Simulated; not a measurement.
**PbSe (Clausthalite): dynamical quadrupoles**

How large are the quadrupole terms of the long-range electron–phonon coupling in PbSe (Clausthalite)?

Method: DFT PBE, scalar-relativistic, plane waves, norm-conserving pseudopotentials.

In doubt: the program warns that the response may not be converged on this k-mesh (step 3), which bears on dielectric and field responses.

### 1. The starting structure

It takes space group Fm-3m (No. 225, cubic). The conventional cell has a = 6.121 Å, b = 6.121 Å, c = 6.121 Å, α = 90.00°, β = 90.00°, γ = 90.00°. Nearest to Pb lie 6 Se at 3.06 Å. Se has 6 Pb at 3.06 Å nearest. Farther neighbours and most contacts between anions are not listed.

### 2. The cell as tabulated

The cell keeps its given size, so that the results do not carry the functional's error in volume. Symmetry or small forces leave the ions in place.

File input.yaml:

```yaml
crystal:
  lattice:
    - [0.0, 3.06065, 3.06065]
    - [3.06065, 0.0, 3.06065]
    - [3.06065, 3.06065, 0.0]
  atoms:
    - { symbol: Pb, position: [0.0, 0.0, 0.0] }
    - { symbol: Se, position: [0.5, 0.5, 0.5] }
kpoints:
  mp_grid: { grid: [10, 10, 10] }
hamiltonian:
  xc: pbe
  pseudopotentials: { kind: nc }
scf:
  occupations: { method: gaussian, width: 0.01 }
output:
  forces: true
  stress: true
  eigenvalues: true
  populations: true
  write_density: true
  write_potential: true
  elf: true
  volumetric_format: npy
```

Command:

```console
dft run input.yaml --threads 4 --pin off --max-ram 9216MiB --backend cpu --events-out ev --progress --plain --runs-dir out
```

Numbers of over 12 decimals in the logs are rounded to 6 here.

The program printed:

```text
Engine: dft, aarch64-unknown-linux-gnu
Pseudopotentials: kind: nc
Pseudopotential: Pb, nc, valence charge 14, recommended cutoff 850 eV (normal), Pb.nc.paw
Pseudopotential: Se, nc, valence charge 16, recommended cutoff 1170.089609 eV (normal), Se.nc.paw
Functional definition: PBE
  parameter kappa = 0.804
  parameter beta = 0.066725
  exchange = pbe_x(kappa = kappa, mu = beta*pi^2/3)
  correlation = pbe_c(beta = beta)
Crystal: 2 atoms, lattice volume = 57.342 Å³
Basis set: ecut = 1170.089609 eV, 5161 PW (Γ), exchange–correlation on 100×100×100 points (8 copies of the dense FFT grid, shifted against one another)
Bands: 19, of which v1, the nominal top of the filled ones, is band 15 counted from 1 (14 counted from 0)
Symmetry: 48 space group operations
Space group: Fm-3m (ITA 225), of the structure as read, at distance tolerance 3.9e-5 Å
k-points: 47 of 1000
Non-local potential: Pb, projectors of the file, l = 0: 3, l = 1: 3, l = 2: 2, l = 3: 1
Non-local potential: Se, projectors of the file, l = 0: 2, l = 1: 2, l = 2: 2
Initial density: superposition of atomic densities (chi_scale 0.1, normalization cell, long waves kept (reshape's long-wave potential 0.00 eV rms))
Initial wavefunctions: pseudopotential atomic-orbital guess
Functional: x = pbe(κ = 0.804, μ = 0.219515), c = pbe(β = 0.066725)
SCF iter   1: F=—  HF=-5554.891845 eV  |F-HF|=—  |Δ(HF+E_count)|=         —  Δρ=2.08e-2  dr2=3.56e-1  ethr=3.10e-3  ⟨swp⟩=13.7  Hψ=7852  notcnv=0
preconditioner: auto → none  [insulator: Δε(μ)=0.442 eV  Ē_g=15.257 eV  σ=0.010 eV  W_gap=1.00  n_scr=14 (ndim 8)  ℏωp=21.9 eV  f_vac=0.000  D(μ)=0.00/eV (n_scr^D=0)  ε∞_Penn≈3.1]
SCF iter   2: F=—  HF=-5554.816972 eV  |F-HF|=—  |Δ(HF+E_count)|=   7.49e-2  Δρ=8.99e-3  dr2=4.05e-2  ethr=1.19e-3  ⟨swp⟩=5.4  Hψ=2503  notcnv=0
SCF iter   3: F=—  HF=-5554.811905 eV  |F-HF|=—  |Δ(HF+E_count)|=   5.07e-3  Δρ=3.85e-3  dr2=8.81e-3  ethr=1.35e-4  ⟨swp⟩=5.7  Hψ=2776  notcnv=0
SCF iter   4: F=—  HF=-5554.812439 eV  |F-HF|=—  |Δ(HF+E_count)|=   5.35e-4  Δρ=8.87e-4  dr2=1.93e-4  ethr=2.94e-5  ⟨swp⟩=5.0  Hψ=2138  notcnv=0
SCF iter   5: F=—  HF=-5554.812566 eV  |F-HF|=—  |Δ(HF+E_count)|=   1.27e-4  Δρ=2.03e-4  dr2=8.03e-6  ethr=6.42e-7  ⟨swp⟩=4.4  Hψ=2411  notcnv=0
SCF iter   6: F=—  HF=-5554.812433 eV  |F-HF|=—  |Δ(HF+E_count)|=   1.33e-4  Δρ=8.73e-5  dr2=1.91e-6  ethr=2.68e-8  ⟨swp⟩=4.3  Hψ=2182  notcnv=0
SCF iter   7: F=—  HF=-5554.812432 eV  |F-HF|=—  |Δ(HF+E_count)|=   9.81e-7  Δρ=2.31e-5  dr2=1.09e-7  ethr=6.37e-9  ⟨swp⟩=3.9  Hψ=2072  notcnv=0
SCF iter   8: F=-5554.812432 eV  HF=-5554.812432 eV  |F-HF|=4.97e-9  |Δ(HF+E_count)|=   6.85e-8  Δρ=3.53e-6  dr2=6.04e-9  ethr=3.33e-10  ⟨swp⟩=19.0  Hψ=10087  notcnv=0
SCF 1 converged in 8 iterations: F = -5554.812432 eV  dr2 = 6.04e-9
  Residual-converged pass: ⟨swp⟩=1.0  Hψ=1083  notcnv=0  max |occ|·‖R‖ = 7.1e-9 eV (tolerance 1.0e-8 eV)  dr2=6.04e-9  max |Δocc| = 3.2e-101
SCF converged after 8 iterations
Free energy (F): -5554.812432 eV
Harris-Foulkes:  -5554.812432 eV  (|F-HF|=4.97e-9)
Internal energy: -5554.812432 eV  (E = F + TS)
E sigma→0 (E₀):  -5554.812432 eV
Fermi energy:    9.641687 eV
--- Per-component energies (eV) ---
  E_band       = -411.705548
  E_kinetic    = 3109.997336
  E_local      = -3904.499752  (includes V_loc(G=0)·N_el)
  E_nonlocal   = -1559.519566
  E_hartree    = 1362.940838
  E_xc         = -1552.024029
  E_vxc        = -783.570624  (∫ρ·V_xc dr)
  E_ewald      = -3011.707258
  E_smearing   = -0.000000  (= −TS)
  E_closure    = -0.000000  (closes the sum)
  Σ components = -5554.812432   (vs F -5554.812432, Δ=0.00e0)
--- Forces (eV/Å), atoms counted from 1 ---
  atom   1  Pb    -0.00000000    -0.00000000    -0.00000000
  atom   2  Se     0.00000000    -0.00000000     0.00000000
  max |Σ_I F_I| component: 1.34e-27 eV/Å
--- Stress (GPa, compression-positive) ---
        2.445060      -0.000000       0.000000
        0.000000       2.445060      -0.000000
       -0.000000       0.000000       2.445060
  P = ⅓ Tr σ = 2.4451 GPa (24.451 kbar)
--- Band table (eV; the first three rows and the last of 47) ---
  k-point 0: bands = [... 11 lower, 3.1901, 7.6136, 7.6136, 7.6136, 14.2123, 14.2123, 14.2123, 16.0163]
  k-point 1: bands = [... 11 lower, 2.9293, 7.6399, 7.6399, 7.7988, 13.4524, 13.7454, 13.7454, 15.8733]
  k-point 2: bands = [... 11 lower, 2.2971, 7.7180, 7.7180, 8.2167, 12.2261, 12.8547, 12.8547, 15.8601]
  k-point 46: bands = [... 11 lower, 1.5305, 5.0127, 5.5363, 8.3276, 11.8416, 14.0971, 14.7768, 16.4724]
--- Löwdin populations: 2 sites ---
  site symbol       q [e]
     0     Pb     13.6245
     1     Se     16.3174
  spilling = 0.001935 (of n_electrons = 30.000000)
```

Elapsed: 4.3 s, on 4 threads of Arm Neoverse V1, shared host; peak memory 0.51 GiB.

Numbers from this step:

```
free energy                         : -5554.8124 eV
pressure                            : 2.445 GPa
energy per atom                     : -2777.4062 eV
volume per atom                     : 28.67 Å³
VBM k                               : 0, 0, -0.5
CBM k                               : 0, 0, -0.5
gap on the ground-state mesh        : 0.2903 eV
direct gap on the ground-state mesh : 0.2903 eV
```

ELF in the ac plane of the conventional cell at fractional y = 0.000, with atoms of Pb and Se within 0.2 Å of it. It is the smooth field of the valence electrons, not physical close to the nuclei.

Ten even steps from '_' (0.04) to '@' (0.70), each cell a mean:
```
..==++--==@@**==--====@@**--==++::
++++==----%%@@++====##@@++::==++++
====--....++@@@@%%@@@@##--..::====
----::____::==******++--..__..::--
**++==::____::------::..__..--++**
@@@@%%++....--========::..--##@@@@
==++@@##----==++++++++==::++@@##==
--==##%%----++==..::++==--**@@====
..++**@@==--++--__..++==--**%%==--
++==%%%%----====--==++==--**@@++==
++%%@@**::::====++++==--::==@@@@**
@@%%##--....::--------..__::++%%@@
==--::..__..::--==----..____..--==
----::....--**%%@@%%##++::__..----
++====::::##@@%%**##@@%%==::--==++
--====----%%%%==++==++@@++--==++==
__--++--==@@++++..--==@@**--==++..
```
Columns run along a (6.1 Å), rows up along c (6.1 Å), edges of the conventional cell, whose origin can differ from the input's. Atoms in or near the plane, at fractional coordinates: Pb at (0.00, 0.00), Pb at (0.50, 0.50), Se at (0.50, 0.00), Se at (0.00, 0.50).

Valence density in the ac plane of the conventional cell at fractional y = 0.000, with atoms of Pb and Se within 0.2 Å of it. It is the smooth field of the valence electrons, not physical close to the nuclei.

Ten even steps from '0' (0 e/Å³) to '9' (12 e/Å³), each cell a mean:
```
23100007992000023
21000001320000012
00000000000000000
00000000000000000
00000000000000000
00000000000000000
31000001220000002
96000013232000029
48000013122000039
83000002331000017
10000000110000000
00000000000000000
00000000000000000
00000000000000000
10000000000000001
32000003861000013
13100018493000022
```
Columns run along a (6.1 Å), rows up along c (6.1 Å), edges of the conventional cell, whose origin can differ from the input's. Atoms in or near the plane, at fractional coordinates: Pb at (0.00, 0.00), Pb at (0.50, 0.50), Se at (0.50, 0.00), Se at (0.00, 0.50).

Electrostatic potential energy in the ac plane of the conventional cell at fractional y = 0.000, with atoms of Pb and Se within 0.2 Å of it. With pseudopotentials it is smooth inside the atoms' cores, unlike the true potential.

Ten even steps from '_' (-92 eV) to '@' (12 eV), each cell a mean:
```
__--##@@@@@@##::__..++@@@@@@%%++..
==**%%@@@@@@@@**==++%%@@@@@@%%##++
%%%%@@@@@@@@@@@@%%@@@@@@@@@@@@%%%%
@@@@@@@@@@@@@@@@@@@@@@@@@@@@@@@@@@
@@@@@@@@@@@@@@@@@@@@@@@@@@@@@@@@@@
%%@@@@@@@@@@@@%%%%%%@@@@@@@@@@@@@@
++##@@@@@@@@%%**==++##@@@@@@@@%%++
__--##@@@@@@**--__..++%%@@@@@@++..
__::##@@@@%%**::____==%%@@@@%%==__
..==%%@@@@@@##==::--**%%@@@@@@**::
##%%@@@@@@@@%%##****%%@@@@@@@@@@##
@@@@@@@@@@@@@@@@%%@@@@@@@@@@@@@@@@
@@@@@@@@@@@@@@@@@@@@@@@@@@@@@@@@@@
@@@@@@@@@@@@@@@@@@@@@@@@@@@@@@@@@@
**##%%@@@@@@@@%%####@@@@@@@@@@%%##
::==##@@@@@@%%==::--##@@@@@@%%**--
__::**@@@@@@##..____++%%@@@@%%==__
```
Columns run along a (6.1 Å; values clipped at the 3rd and 97th percentile), rows up along c (6.1 Å), edges of the conventional cell, whose origin can differ from the input's. Atoms in or near the plane, at fractional coordinates: Pb at (0.00, 0.00), Pb at (0.50, 0.50), Se at (0.50, 0.00), Se at (0.00, 0.50).

### 3. Dynamical quadrupoles, k-mesh 10×10×10

Beyond the dipole, a moving atom induces a quadrupole, which enters the long-range coupling of acoustic modes.

input.yaml, the sections that differ from step 2:

```yaml
scf:
  occupations: { method: fixed }
output:
  eigenvalues: true
phonons:
  method: dfpt
  dielectric: true
  rigid_motions: translations
  dynamical_quadrupoles: true
# crystal, kpoints, hamiltonian: as in step 2
```

The program printed:

```text
[...]
Crystal: 2 atoms, lattice volume = 57.342 Å³
Basis set: ecut = 1170.089609 eV, 5161 PW (Γ), exchange–correlation on 100×100×100 points (8 copies of the dense FFT grid, shifted against one another)
Bands: 19, of which v1, the nominal top of the filled ones, is band 15 counted from 1 (14 counted from 0)
Symmetry: 48 space group operations
k-points: 102 of 1000 (irreducible under 8 space group operations, time reversal used)
[...]
SCF iter   1: F=—  HF=-5554.892241 eV  |F-HF|=—  |Δ(HF+E_count)|=         —  Δρ=2.09e-2  dr2=3.57e-1  ethr=3.10e-3  ⟨swp⟩=8.4  Hψ=9886  notcnv=0  defer=156
[...]
SCF iter   9: F=-5554.812432 eV  HF=-5554.812432 eV  |F-HF|=1.36e-11  |Δ(HF+E_count)|=   3.72e-9  Δρ=6.66e-7  dr2=9.02e-11  ethr=1.00e-12  ⟨swp⟩=22.1  Hψ=27755  notcnv=0
SCF 1 converged in 9 iterations: F = -5554.812432 eV  dr2 = 9.02e-11
NSCF: frozen V_eff on 15 k-points
DFPT response loops at Γ: preconditioner auto → none (the input reference at scf.mixing.eps_inf says where Resta's filter doesn't serve); β = 0.50; Broyden in place of MSR1
WARN: field response: the 10×10×10 k-mesh looks too coarse for the field response at k = (0.0000, 0.0000, -0.5000), direct gap 0.290 eV: take ε∞, Z* and everything formed from them as unconverged in the mesh. The response there varies over an interband length of 4.31 Å as this mesh's differences read it, which a coarse mesh reads short; the mesh's real-space period, 43.3 Å, is under 14 times that, 60.3 Å: field_mesh: auto, beside no phonons.dynamical_quadrupoles, solves it inside a basis that this mesh spans and, under method: fd, where it gets none, on a denser mesh; else type a denser kpoints.mp_grid, and compare
SCF converged after 9 iterations
Free energy (F): -5554.812432 eV
[...]
Internal energy: -5554.812432 eV  (E = F + TS)
E sigma→0 (E₀):  -5554.812432 eV
Fermi energy:    9.496521 eV
[...]
--- Band table (eV; the first three rows and the last of 102) ---
  k-point 0: bands = [... 11 lower, 3.1901, 7.6136, 7.6136, 7.6136, 14.2123, 14.2123, 14.2123, 16.0163]
  k-point 1: bands = [... 11 lower, 2.9292, 7.6398, 7.6398, 7.7988, 13.4524, 13.7454, 13.7454, 15.8733]
  k-point 2: bands = [... 11 lower, 2.2971, 7.7179, 7.7179, 8.2166, 12.2261, 12.8547, 12.8547, 15.8601]
  k-point 101: bands = [... 11 lower, 1.5305, 5.0127, 5.5362, 8.3276, 11.8416, 14.0971, 14.7767, 16.4724]
--- Phonons (Γ-DFPT): 2 representative perturbations + reference, on 102 of 1000 k-points (Σ response iterations 13) ---
  k mesh reduced under 8 symmetry operations, with k and −k counted as one. Each operation leaves every solved perturbation unchanged. A smaller set is not considered because the run solves the response to a homogeneous field
  ASR residual: 9.605e-4 → 0.000e0 eV/Å²; symmetrization residual: 3.452e-4 eV/Å²
  ASR residual per site (eV/Å²): 8.41e-4 9.60e-4
  Γ frequencies (cm⁻¹): 0.00 0.00 0.00 54.96 54.96 54.96
  ε∞ (high-frequency dielectric tensor):
       21.433382     0.000000    -0.000000
        0.000000    21.433382    -0.000000
        0.000000    -0.000000    21.433382
  ε⁰ (static dielectric tensor: ions relaxed, cell fixed):
      131.961854    -0.000000     0.000000
       -0.000000   131.961854     0.000000
        0.000000     0.000000   131.961854
  ε⁰ − ε∞ (ionic part):
      110.528472    -0.000000     0.000000
       -0.000000   110.528472     0.000000
        0.000000     0.000000   110.528472
  softest optical mode at Γ: 54.96 cm⁻¹; the repairs (sum rule, projections) moved no ω² at Γ by more than (3.23 cm⁻¹)²
  Born effective charges Z* (e; rows j = field, columns β = displacement):
    site 0:
         4.71616    0.00000    0.00000
        -0.00000    4.71616    0.00000
        -0.00000   -0.00000    4.71616
    site 1:
        -4.71616   -0.00000   -0.00000
         0.00000   -4.71616   -0.00000
         0.00000    0.00000   -4.71616
  Z* charge neutrality: 7.406e-5 e pre-enforcement
  k-mesh period / interband length: 43.3 Å / 4.31 Å = 10.04 at k = (0.0000, 0.0000, -0.5000), direct gap 0.290 eV — UNDER 14: by this measure the k-mesh is too coarse for the response
  optical modes at Γ without the LO–TO term, one row a degenerate level:
      ω (cm⁻¹)  modes    IR ((D/Å)²/amu)
         54.96      3            26.9233
  optical modes at Γ + LO–TO along q̂ = [1.0000, 0.0000, 0.0000]:
      ω (cm⁻¹)  modes    IR ((D/Å)²/amu)
         54.96      2            17.9489
        136.36      1             8.9744
  optical modes at Γ + LO–TO along q̂ = [0.0000, 1.0000, 0.0000]:
      ω (cm⁻¹)  modes    IR ((D/Å)²/amu)
         54.96      2            17.9489
        136.36      1             8.9744
  optical modes at Γ + LO–TO along q̂ = [0.0000, 0.0000, 1.0000]:
      ω (cm⁻¹)  modes    IR ((D/Å)²/amu)
         54.96      2            17.9489
        136.36      1             8.9744
  Dynamical quadrupoles Q (e·Å), at zero macroscopic field:
    site 0          xx        yy        zz        yz        xz        xy
      x         0.0000    0.0000    0.0000    0.0000    0.0000    0.0000
      y         0.0000    0.0000    0.0000    0.0000    0.0000    0.0000
      z         0.0000    0.0000    0.0000    0.0000    0.0000    0.0000
    site 1          xx        yy        zz        yz        xz        xy
      x         0.0000    0.0000    0.0000    0.0000    0.0000    0.0000
      y         0.0000    0.0000    0.0000    0.0000    0.0000    0.0000
      z         0.0000    0.0000    0.0000    0.0000    0.0000    0.0000
  Q's dependence on the step in q: 0.00e0 e·Å; a scale of what the loops' stops leave: 0.00e0 e·Å; fit residual: 0.00e0 e·Å
  Clamped-ion proper piezoelectric tensor, from the sum of Q over the cell (C/m²):
                    xx        yy        zz        yz        xz        xy
      x        0.00000   0.00000   0.00000   0.00000   0.00000   0.00000
      y        0.00000   0.00000   0.00000   0.00000   0.00000   0.00000
      z        0.00000   0.00000   0.00000   0.00000   0.00000   0.00000
```

The job ended after 92 s (4 threads; peak memory 2.1 GiB; 6.1 min of CPU time).

This step gave:

```yaml
gamma_frequencies: 0, 0, 0, 54.96, 54.96, 54.96 cm⁻¹ (negative: imaginary), no LO-TO term
point_group: m-3m
```

ε∞:

```
21.43  0.00  0.00
 0.00 21.43  0.00
 0.00  0.00 21.43
```

Born charge (rows field, columns displacement) (e), principal values of the symmetric part by kind of site:

```csv
atom,atoms with these values,low,middle,high,mean
Pb1,1,4.72,4.72,4.72,4.72
Se2,1,-4.72,-4.72,-4.72,-4.72
```

In full for Pb1:

```
4.72 0.00 0.00
0.00 4.72 0.00
0.00 0.00 4.72
```

ε₀ (ions relaxed, fixed cell):

```
132.0   0.0   0.0
  0.0 132.0   0.0
  0.0   0.0 132.0
```

No LO-TO term; unit eigenvectors of the mass-weighted matrix. The modes at Γ (shares of kinetic energy by element, %):

```csv
mode,frequency (cm⁻¹),symmetry,Pb %,Se %
1,0.0,T1u,72,28
2,0.0,T1u,72,28
3,0.0,T1u,72,28
4,55.0,T1u,28,72
5,55.0,T1u,28,72
6,55.0,T1u,28,72
```

Displacements in mode 4 (55.0 cm⁻¹), the largest set to 1:
```
Pb1  0.00 -0.38  0.00
Se2  0.00  1.00  0.00
```

Transverse modes. Infrared lines, with heights relative to the strongest:

```csv
position (cm⁻¹),label,"IR intensity ((D/A)^2/amu), degenerate modes summed, relative"
55,T1u,100
```

Lorentz oscillators from the run's modes, damping 2 % of each frequency (typed, at least 3 cm⁻¹). The reflectivity, E along x by wavenumber; read off at these points:

```csv
wavenumber (cm⁻¹),"reflectivity, E along x"
5.0,0.706
10.0,0.709
15.0,0.713
20.0,0.720
25.0,0.729
30.0,0.741
35.0,0.757
40.0,0.779
45.0,0.808
50.0,0.855
55.0,0.939
60.0,0.973
65.0,0.978
70.0,0.98
75.0,0.98
80.0,0.98
81.8,0.98
85.0,0.979
90.0,0.977
95.0,0.975
100.0,0.972
105.0,0.966
110.0,0.959
115.0,0.948
120.0,0.928
125.0,0.891
130.0,0.798
135.0,0.408
```

Quadrupole components over 0.05 e·Å (displacement β, moment γδ):

```csv
atom,β,γδ,Q (e·Å)
```

The ε∞ is isotropic, 21.43. Mean Born charge (rows field, columns displacement): Pb1 4.72, Se2 -4.72 e.

(Part 1 of 2 ends here.)

[Launcher and loader lines and one remark on files are left out of these logs.]

[Logs are printed without paths, hosts, clocks, repeated set-up lines and the standing remarks that a program may print on its own settings, such as how far it seeks lower states.]

[Hosts, paths, dates, database ids (printed as entryN), source tags and the programs' standing remarks are cut or masked in the printed files.]
